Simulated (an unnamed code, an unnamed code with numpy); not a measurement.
# Carriers in AcClO, part 2 of 2

How do electrons and holes move in AcClO? Find the band edges, their curvature and the transport coefficients against doping.

unnamed code; DFT LDA, scalar-relativistic, plane waves, PAW.

So far, gap on the ground-state mesh (eV): step 2 (a first look on a coarse mesh) 4.06; step 3 (relaxing the atoms, k-mesh 6×6×4, smearing width 0.02 eV) 4.33.

The database entry behind the starting cell is an old determination (1949), so it need not match the best structure at ambient conditions.

**5. Locating the extrema**

An extremum need not lie on a mesh point. Small steps around each candidate give slope and curvature, and a Newton step moves towards the true extremum.

Input file input.yaml:

```yaml
crystal:
  lattice:
    - [4.25, 0.0, 0.0]
    - [0.0, 4.25, 0.0]
    - [0.0, 0.0, 7.08]
  atoms:
    - { symbol: Ac, position: [0.0, 0.5, 0.1761657169] }
    - { symbol: Ac, position: [0.5, 0.0, 0.8238342831] }
    - { symbol: Cl, position: [0.0, 0.5, 0.6330502621] }
    - { symbol: Cl, position: [0.5, 0.0, 0.3669497379] }
    - { symbol: O, position: [0.0, 0.0, 0.0] }
    - { symbol: O, position: [0.5, 0.5, 0.0] }
kpoints:
  mp_grid: { grid: [6, 6, 4] }
hamiltonian:
  xc: lda
scf:
  occupations: { method: gaussian, width: 0.01 }
  n_extra_bands: 12
output:
  eigenvalues: true
  eigenstates:
    kpoints:
      - [0.0, 0.2, -0.5]
      - [0.05, 0.2, -0.5]
      - [0.0, 0.25, -0.5]
      - [0.0, 0.2, -0.416705882]
      - [0.035355339, 0.235355339, -0.5]
      - [0.035355339, 0.164644661, -0.5]
      - [0.035355339, 0.2, -0.441102165]
      - [0.035355339, 0.2, -0.558897835]
      [... 30 more points cut here ...]
checkpoint:
  read: start.run
  write: ck
  compress: false
  write_wavefunctions: false
  write_every: 100000
```

Launch:

```
$ dft run input.yaml --threads 16 --pin off --max-ram 61440MiB --backend cuda --events-out ev --progress --plain --runs-dir out --max-vram 78GiB
```

Numbers of over 12 decimals in the logs are rounded to 6 here.

What it wrote:

```text
[...]
GPU FFT provider: cuFFT
GPU libraries: cuBLAS 13.8.1, cuFFT 12.4.0, cuSOLVER 12.3.2
[...]
Crystal: 6 atoms, lattice volume = 127.883 Å³
Basis set: ecut = 590 eV, 4193 PW (Γ)
Bands: 46, of which v1, the nominal top of the filled ones, is band 34 counted from 1 (33 counted from 0)
Symmetry: 16 space group operations
[...]
k-points: 30 of 144
[...]
GPU buffer pool allocated for 102400 grid points (all kernels)
[...]
SCF iter   2: F=-34565.422062 eV  HF=-34565.422062 eV  |F-HF|=1.53e-10  |Δ(HF+E_count)|=   1.04e-7  Δρ=4.72e-7  dr2=2.30e-10  ethr=1.00e-12  ⟨swp⟩=10.5  Hψ=7051  notcnv=0
SCF 1 converged in 2 iterations: F = -34565.422062 eV  dr2 = 2.30e-10
[...]
SCF converged after 2 iterations
Free energy (F): -34565.422062 eV
[...]
Internal energy: -34565.422062 eV  (E = F + TS)
E sigma→0 (E₀):  -34565.422062 eV
Fermi energy:    10.923880 eV
[...]
--- Band table (eV; the first three rows and the last of 30) ---
  k-point 0: bands = [... 30 lower, 7.6826, 8.3501, 8.7591, 8.7591, 13.0886, 13.5655, 14.4383, 14.7782, ... 8 higher]
  k-point 1: bands = [... 30 lower, 7.7660, 8.1134, 8.7044, 8.7044, 13.3295, 13.9495, 14.7386, 14.8255, ... 8 higher]
  k-point 2: bands = [... 30 lower, 7.8690, 7.8690, 8.6340, 8.6340, 13.9239, 14.0169, 14.6263, 14.8823, ... 8 higher]
  k-point 29: bands = [... 30 lower, 8.2666, 8.2666, 8.5853, 8.5853, 15.2669, 15.2669, 15.4165, 15.4165, ... 8 higher]
```

Run time: 3.1 s. Hardware: 1 × NVIDIA GB200 with 16 threads of Arm Neoverse V2, shared host; peak memory 1.1 GiB.

**6. Locating the extrema**

input.yaml, the sections that differ from step 5:

```yaml
output:
  eigenvalues: true
  eigenstates:
    kpoints:
      - [0.0, 0.221629713, -0.5]
      - [0.016666667, 0.221629713, -0.5]
      - [0.0, 0.23829638, -0.5]
      - [0.0, 0.221629713, -0.472235294]
      - [0.011785113, 0.233414826, -0.5]
      - [0.011785113, 0.2098446, -0.5]
      - [0.011785113, 0.221629713, -0.480367388]
      - [0.011785113, 0.221629713, -0.519632612]
      [... 30 more points cut here ...]
# crystal, kpoints, hamiltonian, scf, checkpoint: as in step 5
```

What it wrote:

```text
[...]
GPU FFT provider: cuFFT
GPU libraries: cuBLAS 13.8.1, cuFFT 12.4.0, cuSOLVER 12.3.2
[...]
Crystal: 6 atoms, lattice volume = 127.883 Å³
Basis set: ecut = 590 eV, 4193 PW (Γ)
Bands: 46, of which v1, the nominal top of the filled ones, is band 34 counted from 1 (33 counted from 0)
Symmetry: 16 space group operations
[...]
k-points: 30 of 144
[...]
--- Band table (eV; the first three rows and the last of 30) ---
  k-point 0: bands = [... 30 lower, 7.6826, 8.3501, 8.7591, 8.7591, 13.0886, 13.5655, 14.4383, 14.7782, ... 8 higher]
  k-point 1: bands = [... 30 lower, 7.7660, 8.1134, 8.7044, 8.7044, 13.3295, 13.9495, 14.7386, 14.8255, ... 8 higher]
  k-point 2: bands = [... 30 lower, 7.8690, 7.8690, 8.6340, 8.6340, 13.9239, 14.0169, 14.6263, 14.8823, ... 8 higher]
  k-point 29: bands = [... 30 lower, 8.2666, 8.2666, 8.5853, 8.5853, 15.2669, 15.2669, 15.4165, 15.4165, ... 8 higher]
[key lines of the parts left out:]
SCF converged after 2 iterations
Free energy (F): -34565.422062 eV
Fermi energy:    10.923880 eV
```

The job ended after 3 s (1 × NVIDIA GB200 with 16 threads; peak memory 1.1 GiB).

**7. Effective masses**

Central differences along 13 directions give the curvature at each extremum. Two step lengths are used, which the caption names.

input.yaml, the sections that differ from step 6:

```yaml
output:
  eigenvalues: true
  eigenstates:
    kpoints:
      - [0.0, 0.0, 0.0]
      - [0.005411268, 0.0, 0.0]
      - [0.0, 0.005411268, 0.0]
      - [0.0, 0.0, 0.009014536]
      - [0.003826344, 0.003826344, 0.0]
      - [0.003826344, -0.003826344, 0.0]
      - [0.003826344, 0.0, 0.00637424]
      - [0.003826344, 0.0, -0.00637424]
      [... 151 more points cut here ...]
# crystal, kpoints, hamiltonian, scf, checkpoint: as in step 6
```

What it wrote:

```text
[...]
GPU FFT provider: cuFFT
GPU libraries: cuBLAS 13.8.1, cuFFT 12.4.0, cuSOLVER 12.3.2
[...]
Crystal: 6 atoms, lattice volume = 127.883 Å³
Basis set: ecut = 590 eV, 4193 PW (Γ)
Bands: 46, of which v1, the nominal top of the filled ones, is band 34 counted from 1 (33 counted from 0)
Symmetry: 16 space group operations
[...]
k-points: 30 of 144
[...]
GPU buffer pool allocated for 102400 grid points (all kernels)
[...]
SCF iter   2: F=-34565.422062 eV  HF=-34565.422062 eV  |F-HF|=1.53e-10  |Δ(HF+E_count)|=   1.04e-7  Δρ=4.72e-7  dr2=2.30e-10  ethr=1.00e-12  ⟨swp⟩=10.5  Hψ=7051  notcnv=0
SCF 1 converged in 2 iterations: F = -34565.422062 eV  dr2 = 2.30e-10
[...]
SCF converged after 2 iterations
Free energy (F): -34565.422062 eV
[...]
Internal energy: -34565.422062 eV  (E = F + TS)
E sigma→0 (E₀):  -34565.422062 eV
Fermi energy:    10.923880 eV
[...]
--- Band table (eV; the first three rows and the last of 30) ---
  k-point 0: bands = [... 30 lower, 7.6826, 8.3501, 8.7591, 8.7591, 13.0886, 13.5655, 14.4383, 14.7782, ... 8 higher]
  k-point 1: bands = [... 30 lower, 7.7660, 8.1134, 8.7044, 8.7044, 13.3295, 13.9495, 14.7386, 14.8255, ... 8 higher]
  k-point 2: bands = [... 30 lower, 7.8690, 7.8690, 8.6340, 8.6340, 13.9239, 14.0169, 14.6263, 14.8823, ... 8 higher]
  k-point 29: bands = [... 30 lower, 8.2666, 8.2666, 8.5853, 8.5853, 15.2669, 15.2669, 15.4165, 15.4165, ... 8 higher]
```

Elapsed: 3.5 s, on 1 × NVIDIA GB200 with 16 threads; peak memory 1.2 GiB; 8.2 s of CPU time.

Numbers from this step:

```yaml
gap: 4.315 eV
least_direct_gap_at_the_extrema: 4.330 eV
```

Principal masses from central differences at 0.008 and 0.03 1/Å; none where several bands meet, where no mass tensor could be fitted or where the gap at the point is too small for a parabola. Band extrema:

```tsv
band	point	k1	k2	k3	valleys in the zone	degeneracy	E - E_VBM (eV)	direct gap there (eV)	m1 (m_e)	m2 (m_e)	m3 (m_e)	DOS mass of one valley (m_e)	conductivity mass (m_e)	non-parabolicity (1/eV)
conduction	(0,0,0)	0	0	0	1	1	4.315	4.33	0.455	0.455	0.756	0.539	0.525	-
valence	(0,0.22,-0.5)	0	0.2224	-0.5	4	1	0	5.5	1.1	1.75	2.82	1.76	1.64	-
valence	(0.24,0.24,0)	0.2413	0.2413	0	4	1	-0.0113	5.846	0.61	10.1	13	4.3	1.65	-
```

Cartesian directions of the cell. Directional masses, by row:

```tsv
band	point	branch from the edge	offset from the edge (eV)	m along 100 (m_e)	m along 010 (m_e)	m along 001 (m_e)	m along 110 (m_e)	m along 101 (m_e)	m along 011 (m_e)	m along 111 (m_e)
conduction	(0,0,0)	1	0	0.455	0.455	0.756	0.455	0.568	0.568	0.525
valence	(0,0.22,-0.5)	1	0	2.82	1.1	1.75	1.59	2.16	1.36	1.64
valence	(0.24,0.24,0)	1	0	1.15	1.15	12.7	10.1	2.11	2.11	10.8
```

The refined gap is 4.315 eV, 15 meV under the value on the ground-state mesh, which misses an extremum. Spin–orbit coupling is left out, and with these heavy atoms it can move the edges and change the masses.

**8. Transport from the interpolated bands**

Boltzmann transport with one relaxation time: doping only moves the chemical potential, and τ drops out of the Seebeck and Hall coefficients.

This step: DFT LDA, scalar-relativistic, plane waves, PAW (unnamed code with numpy post-processing).

This step gave:

```yaml
hole_density_of_states_mass_at_300_k: 12.9 m_e, all valleys
electron_density_of_states_mass_at_300_k: 0.459 m_e, all valleys; rough where light
gap_used: 4.315 eV
```

Rigid bands, constant relaxation time; rows that the mesh does not resolve are left out; y agrees with x. Transport, by row, the first 40 of 47 rows:

```tsv
T (K)	doping (cm^-3, + holes)	mu - E_VBM (eV)	S x (uV/K)	S z (uV/K)	sigma/tau x (1/(Ω m s))	sigma/tau z (1/(Ω m s))	kappa_e/tau x (W/(m K s))	kappa_e/tau z (W/(m K s))	S² sigma/tau x (W/(m K² s))	S² sigma/tau z (W/(m K² s))	R_H, B along z (cm³/C)	Lorenz number (1e-8 V²/K²)	conductivity mass (m_e)	minority/majority carriers	mean S with tau ~ 1/DOS (uV/K)
200	-1.00e21	4.907	-20.4	-14.5	5.47e19	3.94e19	2.75e14	1.87e14	2.27e10	8.24e9	-0.00645	2.47	0.568	1.40e-124	-11.5
200	-3.00e20	4.601	-26.5	-32	1.61e19	9.39e18	7.69e13	4.58e13	1.13e10	9.61e9	-0.0207	2.4	0.609	2.40e-116	-17.1
200	-1.00e20	4.464	-50.4	-49.6	5.80e18	3.03e18	2.74e13	1.48e13	1.47e10	7.45e9	-0.0623	2.38	0.577	2.00e-112	-27.5
200	-3.00e19	4.385	-94.9	-86.3	1.91e18	1.09e18	8.45e12	4.77e12	1.72e10	8.12e9	-0.208	2.2	0.516	6.50e-110	-52.4
200	-3.00e18	4.314	-249.2	-238.7	2.05e17	1.30e17	8.02e11	4.78e11	1.27e10	7.40e9	-2.09	1.93	0.469	4.10e-107	-194
200	-1.00e18	4.292	-339.3	-328.7	6.90e16	4.42e16	2.65e11	1.58e11	7.94e9	4.77e9	-6.27	1.89	0.464	4.30e-106	-283
200	-1.00e17	4.251	-535.5	-525	6.92e15	4.46e15	2.63e10	1.58e10	1.99e9	1.23e9	-62.6	1.87	0.462	4.70e-104	-478.8
200	1.00e17	0.1503	958.7	947	2.09e15	5.02e14	5.94e9	1.43e9	1.92e9	4.50e8	38.3	1.42	1.81	4.70e-104	896.4
200	1.00e18	0.1106	760.3	748.6	2.09e16	5.02e15	5.94e10	1.43e10	1.21e10	2.81e9	3.83	1.42	1.81	4.70e-106	698.1
200	3.00e18	0.0917	665.6	654	6.27e16	1.51e16	1.78e11	4.29e10	2.78e10	6.44e9	1.28	1.42	1.81	5.20e-107	603.5
200	1.00e19	0.0709	562	550.4	2.09e17	5.01e16	5.93e11	1.43e11	6.59e10	1.52e10	0.383	1.42	1.81	4.70e-108	500.4
200	3.00e19	0.0518	467.6	456.1	6.25e17	1.50e17	1.77e12	4.27e11	1.37e11	3.12e10	0.127	1.42	1.81	5.20e-109	407.3
200	1.00e20	0.0305	364.8	353.8	2.07e18	4.94e17	5.87e12	1.41e12	2.75e11	6.18e10	0.0381	1.42	1.83	4.50e-110	308.9
200	3.00e20	0.01	272.4	262.6	6.10e18	1.44e18	1.73e13	4.12e12	4.53e11	9.90e10	0.0125	1.42	1.86	4.60e-111	227.3
200	1.00e21	-0.0161	173.6	166.9	1.93e19	4.41e18	5.65e13	1.30e13	5.82e11	1.23e11	0.00363	1.46	1.97	3.00e-112	154
300	-1.00e21	4.906	-25.7	-23.9	5.53e19	3.91e19	4.05e14	2.80e14	3.65e10	2.23e10	-0.00637	2.43	0.565	4.40e-83	-15
300	-3.00e20	4.599	-40	-48.5	1.61e19	9.46e18	1.15e14	6.87e13	2.57e10	2.23e10	-0.0207	2.39	0.61	2.10e-77	-26.6
300	-1.00e20	4.461	-74.1	-74.9	5.78e18	3.05e18	3.95e13	2.21e13	3.18e10	1.71e10	-0.0623	2.3	0.579	1.30e-74	-43.4
300	-3.00e19	4.378	-133.7	-125.3	1.88e18	1.05e18	1.19e13	6.76e12	3.35e10	1.65e10	-0.208	2.12	0.528	1.10e-72	-83
300	-1.00e19	4.331	-208.8	-198.1	6.50e17	3.83e17	3.90e12	2.24e12	2.83e10	1.50e10	-0.626	1.99	0.502	2.00e-71	-150.3
300	-3.00e18	4.293	-304.3	-292.8	1.98e17	1.20e17	1.16e12	6.68e11	1.83e10	1.03e10	-2.09	1.92	0.492	2.90e-70	-243.2
300	-1.00e18	4.263	-396.4	-384.7	6.64e16	4.04e16	3.83e11	2.22e11	1.04e10	5.98e9	-6.27	1.9	0.488	2.90e-69	-334.6
300	-1.00e17	4.202	-593.6	-581.9	6.65e15	4.07e15	3.83e10	2.22e10	2.34e9	1.38e9	-62.7	1.89	0.487	3.00e-67	-531.5
300	1.00e17	0.242	995.3	987.1	1.87e15	4.29e14	6.88e9	1.55e9	1.85e9	4.18e8	36.8	1.23	2.03	3.00e-67	970.8
300	1.00e18	0.1825	796.9	788.7	1.87e16	4.29e15	6.88e10	1.55e10	1.19e10	2.67e9	3.68	1.23	2.03	3.00e-69	772.4
300	3.00e18	0.154	702.2	694.1	5.60e16	1.29e16	2.06e11	4.65e10	2.76e10	6.20e9	1.23	1.23	2.03	3.30e-70	677.8
300	1.00e19	0.1229	598.5	590.4	1.87e17	4.28e16	6.87e11	1.55e11	6.69e10	1.49e10	0.368	1.23	2.03	3.00e-71	574.2
300	3.00e19	0.0943	503.9	495.8	5.59e17	1.28e17	2.06e12	4.65e11	1.42e11	3.15e10	0.123	1.23	2.03	3.30e-72	480.1
300	1.00e20	0.0627	400.3	392.4	1.86e18	4.25e17	6.87e12	1.55e12	2.98e11	6.55e10	0.0367	1.23	2.04	2.90e-73	378.4
300	3.00e20	0.0329	306.1	298.6	5.51e18	1.25e18	2.06e13	4.61e12	5.16e11	1.12e11	0.0121	1.24	2.07	3.10e-74	288.9
300	1.00e21	-0.0033	203.5	197.2	1.77e19	3.97e18	6.90e13	1.52e13	7.33e11	1.54e11	0.00356	1.3	2.15	2.30e-75	198.8
400	-1.00e21	4.905	-32.2	-31.6	5.55e19	3.90e19	5.36e14	3.68e14	5.76e10	3.88e10	-0.00635	2.4	0.564	2.80e-62	-18.6
400	-3.00e20	4.598	-53.2	-63.5	1.61e19	9.55e18	1.51e14	9.16e13	4.54e10	3.85e10	-0.0208	2.36	0.608	6.80e-58	-35.8
400	-1.00e20	4.456	-96.1	-99.1	5.74e18	3.07e18	5.07e13	2.93e13	5.31e10	3.01e10	-0.0624	2.24	0.581	1.20e-55	-59.7
400	-3.00e19	4.369	-166.1	-159.7	1.84e18	1.02e18	1.52e13	8.81e12	5.07e10	2.61e10	-0.209	2.08	0.54	5.20e-54	-111.2
400	-1.00e19	4.315	-247	-237.8	6.32e17	3.63e17	5.00e12	2.92e12	3.85e10	2.05e10	-0.627	1.99	0.52	7.40e-53	-185.5
400	-3.00e18	4.268	-345.2	-335	1.92e17	1.12e17	1.49e12	8.70e11	2.29e10	1.26e10	-2.09	1.94	0.511	9.80e-52	-281.5
400	-1.00e18	4.228	-438.2	-427.7	6.42e16	3.77e16	4.96e11	2.90e11	1.23e10	6.90e9	-6.27	1.93	0.509	9.30e-51	-373.9
400	-1.00e17	4.148	-635.8	-625.3	6.43e15	3.78e15	4.96e10	2.89e10	2.60e9	1.48e9	-62.7	1.92	0.508	9.50e-49	-571.2
400	1.00e17	0.3365	1017	1010	1.72e15	3.86e14	7.83e9	1.76e9	1.78e9	3.94e8	35.5	1.14	2.21	9.50e-49	1009
```

Mean of the diagonal. The Seebeck coefficient by p-type doping:

```tsv
p-type doping (cm^-3)	200 K (μV/K)	300 K (μV/K)	400 K (μV/K)
1.0e17	955	993	1015
1.0e18	756	794	816
3.0e18	662	700	722
1.0e19	558	596	618
3.0e19	464	501	523
1.0e20	361	398	420
3.0e20	269	304	325
1.0e21	171	201	221
```

The density of states has structure finer than the step of the table below, so its rows give means over 0.25 eV, whole bins alone (the curve runs from -1.5 to 5.78 eV). Peaks (eV: height): -1.420: 7.66, -0.940: 16.2, -0.740: 10.5, -0.620: 10.5, -0.460: 11.3, -0.180: 9.62, -0.060: 11.1.

Table of density of states by energy, zero at the valence-band maximum; means over each step:

```tsv
energy (eV)	density of states (states/eV/cell)
-1.25	7.33
-1.00	11.7
-0.75	8.64
-0.50	9.45
-0.25	7.50
0.00	3.97
0.25	0
0.50	0
0.75	0
1.00	0
1.25	0
1.50	0
1.75	0
2.00	0
2.25	0
2.50	0
2.75	0
3.00	0
3.25	0
3.50	0
3.75	0
4.00	0
4.25	0.0114
4.50	0.164
4.75	0.288
5.00	0.425
5.25	0.637
5.50	1.99
```

Settings: bands on 10×10×6 points, 578 star functions (5 a point), sums on 63×63×40; no shift of the gap.

The thermal density-of-states mass of electrons, 0.46 mₑ, differs from 0.54 mₑ from the curvature and the valley count: the parabola holds only over less than kT, as along a flat, narrow band, or the sum near the edge is coarse.

**9. What came out**

```yaml
gap: 4.315 eV, indirect
valence_band_maximum: k = (0, 0.22, -0.5)
conduction_band_minimum: k = (0, 0, 0)
electron_masses_m: 0.455, 0.455, 0.756
hole_masses_m: 1.1, 1.75, 2.82
hole_valleys: 4
seebeck_coefficient_at_300_k_n_type_1e19_cm_minus3_x_y_z: -209, -209, -198 µV/K
seebeck_coefficient_at_300_k_p_type_1e19_cm_minus3_x_y_z: 598, 598, 590 µV/K
```

What this shows: AcClO has an indirect gap of 4.31 eV at this level, from k = (0, 0.22, -0.5) to k = (0, 0, 0), with conductivity masses of 0.53 mₑ (from the curvature) for electrons and 1.6 mₑ for holes. The conduction valley is anisotropic: its heaviest mass is 1.7 times its lightest. At 1e20 cm⁻³ and 300 K the power factor over τ is larger for holes, by a factor of 8.2; equal relaxation times are assumed, which favours heavy bands. Between 1e17 and 1e18 cm⁻³ the Seebeck coefficient of holes falls by 198 µV/K, the (k/e) ln 10 = 198 µV/K a decade of a non-degenerate gas. At 300 K and 1e18 cm⁻³ the holes give a Lorenz number of 1.23e-8 V²/K², against 1.86e-8 for one parabolic band: bands that are flat along one direction or narrow against kT pull it down (1.49e-8 in two dimensions). Holes in wide-gap halides tend to trap themselves and hop, and such crystals are hard to dope, so the p-type rows are formal. Semilocal functionals usually give gaps that are too small, and light masses that are too light along with them. Spin–orbit coupling is left out, which can shift and split bands of the heavier elements. The cell is held at the given size, where this functional leaves a pressure of -4.0 GPa; gaps, masses and elastic constants belong to that cell.

[Launcher and loader lines and one remark on files are left out of these logs.]

[Logs are printed without paths, hosts, clocks, repeated set-up lines and the standing remarks that a program may print on its own settings, such as how far it seeks lower states.]

[Hosts, paths, dates, database ids (printed as entryN), source tags and the programs' standing remarks are cut or masked in the printed files.]
